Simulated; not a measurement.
**ZrB2 (P6/mmm): from the cell to its phonons**

Task: relax ZrB2 (P6/mmm), then find its harmonic phonons.

Main program and level: unnamed code; DFT PBEsol, scalar-relativistic, plane waves, PAW.

**1. The starting structure**

The structure is hexagonal, space group P6/mmm (No. 191). Conventional cell: a = 3.170 Å, b = 3.170 Å, c = 3.533 Å, α = 90.00°, β = 90.00°, γ = 120.00°. Nearest to Zr lie 12 B at 2.54 Å. Nearest to B lie 3 B at 1.83 Å and 6 Zr at 2.54 Å. Farther neighbours are not listed.

Structure file:

```cif
data_structure
_symmetry_space_group_name_H-M 'P 1'
_symmetry_Int_Tables_number 1
_cell_length_a 3.1700
_cell_length_b 3.1700
_cell_length_c 3.5330
_cell_angle_alpha 90.000
_cell_angle_beta 90.000
_cell_angle_gamma 120.000
_cell_volume 30.75
loop_
_atom_site_label
_atom_site_type_symbol
_atom_site_fract_x
_atom_site_fract_y
_atom_site_fract_z
_atom_site_occupancy
Zr1 Zr 0.00000 0.00000 0.00000 1
B2 B 0.33333 0.66667 0.50000 1
B3 B 0.66667 0.33333 0.50000 1
```

**2. Bringing the structure to rest**

The cell and atoms are relaxed, since residual forces and stress would shift the frequencies.

input.yaml reads:

```yaml
crystal:
  lattice:
    - [3.17, 0.0, 0.0]
    - [-1.585, 2.74530053, 0.0]
    - [0.0, 0.0, 3.533]
  atoms:
    - { symbol: Zr, position: [0.0, 0.0, 0.0] }
    - { symbol: B, position: [0.3333333333, 0.6666666667, 0.5] }
    - { symbol: B, position: [0.6666666667, 0.3333333333, 0.5] }
kpoints:
  mp_grid: { grid: [18, 18, 14] }
hamiltonian:
  xc: pbesol
scf:
  occupations: { method: gaussian, width: 0.1 }
output:
  forces: true
  stress: true
  eigenvalues: true
relax:
  adjacent_minimum: "off"
  f_tol: 0.005
  max_steps: 80
  cell: { stress_tol: 0.05 }
```

The run is started by

```bash
dft run input.yaml --threads 8 --pin off --max-ram 14336MiB --backend cpu --events-out ev --progress --plain --runs-dir out
```

Numbers of over 12 decimals in the logs are rounded to 6 here.

What it wrote:

```text
Engine: dft, aarch64-unknown-linux-gnu
Pseudopotentials: kind: paw
Pseudopotential: Zr, paw, valence charge 12, recommended cutoff 420 eV (normal), Zr.paw
Pseudopotential: B, paw, valence charge 3, recommended cutoff 420 eV (normal), B.paw
Functional definition: PBEsol
  exchange = pbesol_x
  correlation = pbesol_c
Crystal: 3 atoms, lattice volume = 30.746 Å³
Basis set: ecut = 420 eV, 575 PW (Γ), exchange–correlation on 48×48×48 points (8 copies of the dense FFT grid, shifted against one another)
Bands: 13, of which v1, the nominal top of the filled ones, is band 9 counted from 1 (8 counted from 0)
Symmetry: 24 space group operations
Space group: P6/mmm (ITA 191), of the structure as read, at distance tolerance 3.1e-5 Å
k-points: 296 of 4536
Non-local potential: Zr, projectors of the file, l = 0: 3, l = 1: 2, l = 2: 2, l = 3: 2
Non-local potential: B, projectors of the file, l = 0: 2, l = 1: 2, l = 2: 1
PAW form: soft (Blöchl's): semilocal exchange-correlation on the pseudo side does not see the compensation charge
PAW frozen core: Zr, regenerated for the run's functional, and the local potential with it (the file was generated under x = pbe(κ = 0.804, μ = 0.219515), c = pbe(β = 0.066725))
PAW frozen core: B, regenerated for the run's functional, and the local potential with it (the file was generated under x = pbe(κ = 0.804, μ = 0.219515), c = pbe(β = 0.066725))
PAW one-centre angular grid: Zr, 590 points (default); XC on 64 Gauss nodes
PAW one-centre angular grid: B, 110 points (default); XC on 64 Gauss nodes
Initial density: superposition of atomic densities (neutral atoms: chi_scale 0, normalization atom), corrected by the library's trained network
Initial wavefunctions: pseudopotential atomic-orbital guess
Functional: x = pbesol(κ = 0.804, μ = 0.123457), c = pbesol(β = 0.046)
SCF iter   1: F=—  HF=-4437.217313 eV  |F-HF|=—  |Δ(HF+E_count)|=         —  Δρ=5.05e-3  dr2=1.29e-2  ethr=1.77e-3  ⟨swp⟩=4.8  Hψ=18760  notcnv=0
preconditioner: auto → none  [metal: Δε(μ)=0.044 eV  Ē_g=8.808 eV  σ=0.100 eV  W_gap=0.24  n_scr=8 (ndim 8)  ℏωp=21.2 eV  f_vac=0.000  D(μ)=0.34/eV (n_scr^D=0)  sad-step TF]
SCF iter   2: F=—  HF=-4437.215369 eV  |F-HF|=—  |Δ(HF+E_count)|=   1.94e-3  Δρ=3.42e-3  dr2=6.82e-3  ethr=7.18e-5  ⟨swp⟩=1.0  Hψ=6216  notcnv=0
SCF iter   3: F=—  HF=-4437.213483 eV  |F-HF|=—  |Δ(HF+E_count)|=   1.89e-3  Δρ=8.65e-4  dr2=1.76e-4  ethr=3.79e-5  ⟨swp⟩=2.0  Hψ=5294  notcnv=0
SCF iter   4: F=—  HF=-4437.213423 eV  |F-HF|=—  |Δ(HF+E_count)|=   5.99e-5  Δρ=2.12e-4  dr2=5.35e-6  ethr=9.76e-7  ⟨swp⟩=2.4  Hψ=6243  notcnv=0
SCF iter   5: F=—  HF=-4437.213435 eV  |F-HF|=—  |Δ(HF+E_count)|=   1.20e-5  Δρ=4.25e-5  dr2=4.55e-7  ethr=2.97e-8  ⟨swp⟩=2.0  Hψ=6460  notcnv=0
SCF iter   6: F=-4437.213435 eV  HF=-4437.213435 eV  |F-HF|=1.54e-8  |Δ(HF+E_count)|=   1.66e-7  Δρ=9.89e-6  dr2=1.96e-8  ethr=5.56e-10  ⟨swp⟩=5.0  Hψ=17698  notcnv=0
SCF 1 converged in 6 iterations: F = -4437.213435 eV  dr2 = 1.96e-8
  greatest PAW one-centre occupation: 0.996 electrons in one spin orbital (limit 2), on the Zr atom at site 0 (counted from 0), in its partial waves of l = 0
relax step   1: F+E_penalty+E_count = -4437.21343454 eV  Δ(F+E_penalty+E_count) = +0.000e0 eV  max|allowed force component| = 4.934e-17 eV/Å  Δτ_max = 0.0000 Å  P = -4.089 GPa  Ω = 30.746 Å³  (6 SCF iters, dr2 threshold 1.00e-7 eV, accepted)
Crystal: 3 atoms, lattice volume = 29.959 Å³
Basis set: ecut = 420 eV, 563 PW (Γ), exchange–correlation on 48×48×48 points (8 copies of the dense FFT grid, shifted against one another)
Initial density: handed on by an earlier stage of this run
Initial wavefunctions: those handed on with the density
iter 1 solved again at ethr=2.17e-5 eV; its pass at ethr=3.10e-3 eV (dr2=3.90e-3 eV) is discarded
SCF iter   1: F=—  HF=-4437.218724 eV  |F-HF|=—  |Δ(HF+E_count)|=         —  Δρ=2.56e-3  dr2=3.77e-3  ethr=2.17e-5  ⟨swp⟩=1.4  Hψ=26378  notcnv=0
preconditioner: auto → none  [metal: Δε(μ)=0.088 eV  Ē_g=17.030 eV  σ=0.100 eV  W_gap=0.41  n_scr=8 (ndim 8)  ℏωp=27.1 eV  f_vac=0.000  D(μ)=0.34/eV (n_scr^D=0)]
SCF iter   2: F=—  HF=-4437.217824 eV  |F-HF|=—  |Δ(HF+E_count)|=   9.00e-4  Δρ=1.13e-3  dr2=7.32e-4  ethr=2.10e-5  ⟨swp⟩=2.0  Hψ=5325  notcnv=0
SCF iter   3: F=—  HF=-4437.217605 eV  |F-HF|=—  |Δ(HF+E_count)|=   2.19e-4  Δρ=3.52e-4  dr2=1.92e-5  ethr=4.07e-6  ⟨swp⟩=2.0  Hψ=5333  notcnv=0
SCF iter   4: F=—  HF=-4437.217610 eV  |F-HF|=—  |Δ(HF+E_count)|=   5.18e-6  Δρ=5.76e-5  dr2=2.76e-7  ethr=1.67e-9  ⟨swp⟩=3.7  Hψ=20048  notcnv=0
SCF iter   5: F=-4437.217610 eV  HF=-4437.217610 eV  |F-HF|=2.96e-9  |Δ(HF+E_count)|=   8.19e-8  Δρ=7.00e-6  dr2=8.47e-9  ethr=1.53e-9  ⟨swp⟩=2.1  Hψ=14126  notcnv=0
SCF 2 converged in 5 iterations: F = -4437.217610 eV  dr2 = 8.47e-9
relax step   2: F+E_penalty+E_count = -4437.21761020 eV  Δ(F+E_penalty+E_count) = -4.176e-3 eV  max|allowed force component| = 3.207e-16 eV/Å  Δτ_max = 0.0000 Å  P = +2.181 GPa  Ω = 29.959 Å³  energy of the carried Pulay correction = +9.287e-4 eV  (5 SCF iters, dr2 threshold 3.00e-7 eV, accepted)
Crystal: 3 atoms, lattice volume = 30.208 Å³
iter 1 solved again at ethr=1.79e-6 eV; its pass at ethr=3.10e-3 eV (dr2=3.21e-4 eV) is discarded
SCF iter   1: F=—  HF=-4437.220850 eV  |F-HF|=—  |Δ(HF+E_count)|=         —  Δρ=9.68e-4  dr2=3.50e-4  ethr=1.79e-6  ⟨swp⟩=2.1  Hψ=26312  notcnv=0
preconditioner: auto → none  [metal: Δε(μ)=0.035 eV  Ē_g=8.958 eV  σ=0.100 eV  W_gap=0.20  n_scr=8 (ndim 8)  ℏωp=21.4 eV  f_vac=0.000  D(μ)=0.35/eV (n_scr^D=0)]
SCF iter   2: F=—  HF=-4437.220735 eV  |F-HF|=—  |Δ(HF+E_count)|=   1.14e-4  Δρ=3.40e-4  dr2=2.19e-5  ethr=1.79e-6  ⟨swp⟩=2.8  Hψ=6107  notcnv=0
SCF iter   3: F=—  HF=-4437.220741 eV  |F-HF|=—  |Δ(HF+E_count)|=   5.81e-6  Δρ=8.44e-5  dr2=7.80e-7  ethr=1.22e-7  ⟨swp⟩=2.4  Hψ=5180  notcnv=0
iter 4 did not close the SCF: its close was put off for the readings that it lacked (scf_convergence_deferred on its scf_iter line)
SCF iter   4: F=-4437.220741 eV  HF=-4437.220741 eV  |F-HF|=2.29e-10  |Δ(HF+E_count)|=   8.61e-9  Δρ=3.74e-6  dr2=1.52e-9  ethr=4.33e-9  ⟨swp⟩=1.4  Hψ=4772  notcnv=0
iter 5 did not close the SCF: its close was put off for the readings that it lacked (scf_convergence_deferred on its scf_iter line)
SCF iter   5: F=-4437.220741 eV  HF=-4437.220741 eV  |F-HF|=2.46e-11  |Δ(HF+E_count)|=  4.88e-10  Δρ=4.86e-7  dr2=4.81e-11  ethr=8.42e-12  ⟨swp⟩=2.1  Hψ=6436  notcnv=0
SCF iter   6: F=-4437.220741 eV  HF=-4437.220741 eV  |F-HF|=9.09e-13  |Δ(HF+E_count)|=  8.19e-12  Δρ=8.96e-8  dr2=9.12e-13  ethr=1.00e-12  ⟨swp⟩=1.1  Hψ=11416  notcnv=0
SCF 3 converged in 6 iterations: F = -4437.220741 eV  dr2 = 9.12e-13
relax step   3: F+E_penalty+E_count = -4437.22074107 eV  Δ(F+E_penalty+E_count) = -3.131e-3 eV  max|allowed force component| = 1.480e-16 eV/Å  Δτ_max = 0.0000 Å  P = +0.211 GPa  Ω = 30.208 Å³  energy of the carried Pulay correction = +6.224e-4 eV  (6 SCF iters, dr2 threshold 3.00e-7 eV, accepted)
[...]
relax step   4: F+E_penalty+E_count = -4437.22087671 eV  Δ(F+E_penalty+E_count) = -1.356e-4 eV  max|allowed force component| = 4.379e-16 eV/Å  Δτ_max = 0.0000 Å  P = -0.056 GPa  Ω = 30.235 Å³  energy of the carried Pulay correction = +5.940e-4 eV  (6 SCF iters, dr2 threshold 3.00e-7 eV, accepted)
[...]
relax step   5: F+E_penalty+E_count = -4437.22088547 eV  Δ(F+E_penalty+E_count) = -8.755e-6 eV  max|allowed force component| = 4.256e-16 eV/Å  Δτ_max = 0.0000 Å  P = -0.001 GPa  Ω = 30.229 Å³  energy of the carried Pulay correction = +6.013e-4 eV  (7 SCF iters, dr2 threshold 1.22e-8 eV, accepted)
Initial wavefunctions: pseudopotential atomic-orbital guess (no wavefunctions were taken with the density)
iter 1 solved again at ethr=5.79e-8 eV; its pass at ethr=3.10e-3 eV (dr2=1.04e-5 eV) is discarded
SCF iter   1: F=—  HF=-4437.220302 eV  |F-HF|=—  |Δ(HF+E_count)|=         —  Δρ=3.74e-5  dr2=4.59e-8  ethr=5.79e-8  ⟨swp⟩=3.0  Hψ=29689  notcnv=0
preconditioner: auto → none  [metal: Δε(μ)=0.030 eV  Ē_g=8.960 eV  σ=0.100 eV  W_gap=0.17  n_scr=8 (ndim 8)  ℏωp=21.4 eV  f_vac=0.000  D(μ)=0.34/eV (n_scr^D=0)]
SCF iter   2: F=—  HF=-4437.220312 eV  |F-HF|=—  |Δ(HF+E_count)|=   9.67e-6  Δρ=1.90e-5  dr2=1.06e-8  ethr=2.55e-10  ⟨swp⟩=2.3  Hψ=6259  notcnv=0
SCF iter   3: F=—  HF=-4437.220312 eV  |F-HF|=—  |Δ(HF+E_count)|=   3.06e-8  Δρ=1.43e-6  dr2=2.51e-10  ethr=5.88e-11  ⟨swp⟩=2.0  Hψ=5329  notcnv=0
iter 4 did not close the SCF: its close was put off for the readings that it lacked (scf_convergence_deferred on its scf_iter line)
SCF iter   4: F=-4437.220312 eV  HF=-4437.220312 eV  |F-HF|=9.09e-13  |Δ(HF+E_count)|=  6.64e-11  Δρ=1.47e-7  dr2=3.26e-12  ethr=1.40e-12  ⟨swp⟩=2.4  Hψ=6214  notcnv=0
iter 5 did not close the SCF: its close was put off for the readings that it lacked (scf_convergence_deferred on its scf_iter line)
SCF iter   5: F=-4437.220312 eV  HF=-4437.220312 eV  |F-HF|=0.00e0  |Δ(HF+E_count)|=  9.09e-13  Δρ=2.57e-8  dr2=1.57e-13  ethr=1.00e-12  ⟨swp⟩=1.0  Hψ=3848  notcnv=0
iter 6 did not close the SCF: its close was put off for the readings that it lacked (scf_convergence_deferred on its scf_iter line)
SCF iter   6: F=-4437.220312 eV  HF=-4437.220312 eV  |F-HF|=9.09e-13  |Δ(HF+E_count)|=    0.00e0  Δρ=3.02e-9  dr2=4.09e-15  ethr=1.00e-12  ⟨swp⟩=1.0  Hψ=3848  notcnv=0
iter 7 did not close the SCF: its close was put off for the readings that it lacked (scf_convergence_deferred on its scf_iter line)
SCF iter   7: F=-4437.220312 eV  HF=-4437.220312 eV  |F-HF|=1.82e-12  |Δ(HF+E_count)|=  1.82e-12  Δρ=5.16e-10  dr2=3.12e-17  ethr=1.00e-12  ⟨swp⟩=1.0  Hψ=3848  notcnv=0
SCF iter   8: F=-4437.220312 eV  HF=-4437.220312 eV  |F-HF|=0.00e0  |Δ(HF+E_count)|=  1.82e-12  Δρ=1.14e-10  dr2=1.52e-18  ethr=1.00e-12  ⟨swp⟩=1.9  Hψ=9379  notcnv=0
SCF 6 converged in 8 iterations: F = -4437.220312 eV  dr2 = 1.52e-18
relax step   6: F+E_penalty+E_count = -4437.22031217 eV  Δ(F+E_penalty+E_count) = +5.733e-4 eV  max|allowed force component| = 3.207e-16 eV/Å  Δτ_max = 0.0000 Å  P = -0.021 GPa  Ω = 30.229 Å³  stress off target by 2.72e-2 GPa  SCF on the basis re-selected at this cell (its energy is not comparable with the rows above)  (8 SCF iters)
basis re-selected at this cell: Δ(F+E_penalty+E_count) = +5.733e-4 eV, ΔP = -0.021 GPa vs the last step (what re-selecting the basis moved, of the pressure what is left beyond the Pulay correction that the steps carried, after the strain that the cell walked since its last selection, with what the two solves' SCF thresholds leave and, on support functions, any second-order correction that the steps lacked; it is no m [...]
SCF converged after 8 iterations
Free energy (F): -4437.220312 eV
Harris-Foulkes:  -4437.220312 eV  (|F-HF|=0.00e0)
Internal energy: -4437.218588 eV  (E = F + TS)
E sigma→0 (E₀):  -4437.219450 eV
Entropy (-TS):   -0.001724 eV (-0.575 meV/atom)
Fermi energy:    16.029601 eV
--- Per-component energies (eV) ---
  E_band       = -21.067634
  E_kinetic    = 436.327109
  E_local      = -549.415581  (includes V_loc(G=0)·N_el)
  E_nonlocal   = 102.329658
  E_hartree    = 173.797630
  E_xc         = -227.980530
  E_vxc        = -271.258589  (∫ρ·V_xc dr)
  E_paw        = -3050.802356  (= ΣΔE_a)
  E_vpaw       = -86.645508  (= ΣTr[D̂ρ^β])
  E_aug_tail   = 0.000016  (compensation charges beyond the density's cutoff)
  E_ewald      = -1321.669677
  E_core_change = 0.195142  (= ΣΔE_core)
  E_smearing   = -0.001724  (= −TS)
  E_closure    = -0.000000  (closes the sum)
  Σ components = -4437.220312   (vs F -4437.220312, Δ=0.00e0)
--- Forces (eV/Å), atoms counted from 1 ---
  atom   1  Zr    -0.00000000     0.00000000     0.00000000
  atom   2  B      0.00000000     0.00000000     0.00000000
  atom   3  B     -0.00000000    -0.00000000     0.00000000
  max |Σ_I F_I| component: 3.70e-17 eV/Å
--- Stress (GPa, compression-positive) ---
       -0.018269       0.000000      -0.000000
        0.000000      -0.018269      -0.000000
       -0.000000      -0.000000      -0.027201
  P = ⅓ Tr σ = -0.0212 GPa (-0.212 kbar)
--- Band table (eV; the first three rows and the last of 296) ---
  k-point 0: bands = [... 5 lower, 13.2934, 13.2934, 13.3222, 13.6859, 19.4376, 19.4376, 20.2777, 20.2777]
  k-point 1: bands = [... 5 lower, 12.7260, 13.3427, 13.3427, 14.2575, 18.9824, 18.9824, 20.1113, 20.1113]
  k-point 2: bands = [... 5 lower, 11.9533, 13.4892, 13.4892, 14.9705, 18.2370, 18.2370, 19.6587, 19.6587]
  k-point 295: bands = [... 5 lower, 7.1774, 11.0512, 13.2948, 13.2948, 20.1743, 22.1956, 22.1956, 22.7147]
--- Relaxed structure (5 steps of the walk, 5 accepted, 1 SCFs on fresh bases) ---
  F+E_penalty+E_count = -4437.22031217 eV   max|allowed force component| = 3.207e-16 eV/Å   (the final SCF, on the basis selected at the relaxed cell)
  cell:  # Å, volume = 30.2289 Å³
    - [3.155489, 0.0, 0.0]
    - [-1.577745, 2.732734, 0.0]
    - [0.0, 0.0, 3.505573]
  atoms:
    - { symbol: Zr, position: [0, 0, 0.0] }
    - { symbol: B, position: [0.333333, 0.666667, 0.500000] }
    - { symbol: B, position: [0.666667, 0.333333, 0.500000] }
```

The job ended after 5.1 s (8 threads of Arm Neoverse V2, shared host; peak memory 0.47 GiB; 35 s of CPU time).

Step by step:

| step | energy less that of the first step (eV) | largest force component (eV/Å) | pressure (GPa) | volume (Å³) |
| --- | --- | --- | --- | --- |
| 1 | 0.0000 | 0.0000 | -4.09 | 30.75 |
| 2 | -0.0042 | 0.0000 | 2.18 | 29.96 |
| 3 | -0.0073 | 0.0000 | 0.21 | 30.21 |
| 4 | -0.0074 | 0.0000 | -0.06 | 30.24 |
| 5 | -0.0075 | 0.0000 | 0.00 | 30.23 |
| 6* | -0.0069 | 0.0000 | -0.02 | 30.23 |

Relaxation steps marked * repeat the geometry before them on a plane-wave basis chosen anew for their cell, so energy and pressure can jump there.

Forces are held to the 24 operations that the run works with; a distortion that breaks them can't arise in this run.

| conventional cell, symmetrised | before | after | change |
| --- | --- | --- | --- |
| a (Å) | 3.170 | 3.155 | -0.5 % |
| b (Å) | 3.170 | 3.155 | -0.5 % |
| c (Å) | 3.533 | 3.506 | -0.8 % |
| volume (Å³/atom) | 10.25 | 10.08 | -1.7 % |

The relaxed structure:

```cif
data_structure
_symmetry_space_group_name_H-M 'P 1'
_symmetry_Int_Tables_number 1
_cell_length_a 3.1555
_cell_length_b 3.1555
_cell_length_c 3.5056
_cell_angle_alpha 90.000
_cell_angle_beta 90.000
_cell_angle_gamma 120.000
_cell_volume 30.23
loop_
_atom_site_label
_atom_site_type_symbol
_atom_site_fract_x
_atom_site_fract_y
_atom_site_fract_z
_atom_site_occupancy
Zr1 Zr 0.00000 0.00000 0.00000 1
B2 B 0.33333 0.66667 0.50000 1
B3 B 0.66667 0.33333 0.50000 1
```

This step gave:

```yaml
pressure: -0.02125 GPa
volume_per_atom: 10.08 Å³
gap_on_the_k_mesh: 0 eV
```

In this step the volume went from 10.25 to 10.08 Å³/atom.

**3. Tight relaxation**

Phonons need a cell at rest on their own settings, so the relaxation is repeated with tight tolerances on forces and stress, using the mesh and the filling of the phonon run that follows.

input.yaml, the sections that differ from step 2:

```yaml
crystal:
  lattice:
    - [3.1554890034, 0.0, 0.0]
    - [-1.5777445017, 2.7327336383, 0.0]
    - [0.0, 0.0, 3.5055727219]
  atoms:
    - { symbol: Zr, position: [0.0, 0.0, 0.0] }
    - { symbol: B, position: [0.3333333333, 0.6666666667, 0.5] }
    - { symbol: B, position: [0.6666666667, 0.3333333333, 0.5] }
scf:
  occupations: { method: methfessel_paxton, width: 0.2 }
relax:
  adjacent_minimum: "off"
  f_tol: 0.001
  max_steps: 60
  cell: { stress_tol: 0.01 }
# kpoints, hamiltonian, output: as in step 2
```

What it wrote:

```text
[...]
Crystal: 3 atoms, lattice volume = 30.229 Å³
Basis set: ecut = 420 eV, 563 PW (Γ), exchange–correlation on 48×48×48 points (8 copies of the dense FFT grid, shifted against one another)
Bands: 13, of which v1, the nominal top of the filled ones, is band 9 counted from 1 (8 counted from 0)
Symmetry: 24 space group operations
[...]
k-points: 296 of 4536
[...]
k-point 295: bands = [... 5 lower, 7.1786, 11.0526, 13.2966, 13.2966, 20.1764, 22.1982, 22.1982, 22.7173]
--- Relaxed structure (3 steps of the walk, 3 accepted, 1 SCFs on fresh bases) ---
[...]
cell:  # Å, volume = 30.2258 Å³
    - [3.155357, 0.0, 0.0]
    - [-1.577678, 2.732619, 0.0]
    - [0.0, 0.0, 3.505502]
  atoms:
    - { symbol: Zr, position: [0, 0, 0.0] }
    - { symbol: B, position: [0.333333, 0.666667, 0.5] }
    - { symbol: B, position: [0.666667, 0.333333, 0.5] }
[key lines of the parts left out:]
SCF converged after 4 iterations
Free energy (F): -4437.219689 eV
Fermi energy:    16.029403 eV
P = ⅓ Tr σ = 0.0006 GPa (0.006 kbar)
```

It took 3 s on 8 threads; peak memory 0.46 GiB.

Little changed from the start: no atom moved by 0.005 Å and no cell edge by 0.1 %.

This step gave:

```
pressure : 5.70e-4 GPa
```

The forces vanish by symmetry and the pressure is 0.001 GPa, within the tolerances set. The cell now holds 10.08 Å³/atom.

[end of part 1 of 2]

[Logs are printed without paths, hosts, clocks, repeated set-up lines and the standing remarks that a program may print on its own settings, such as how far it seeks lower states.]

[Hosts, paths, dates, database ids (printed as entryN), source tags and the programs' standing remarks are cut or masked in the printed files.]
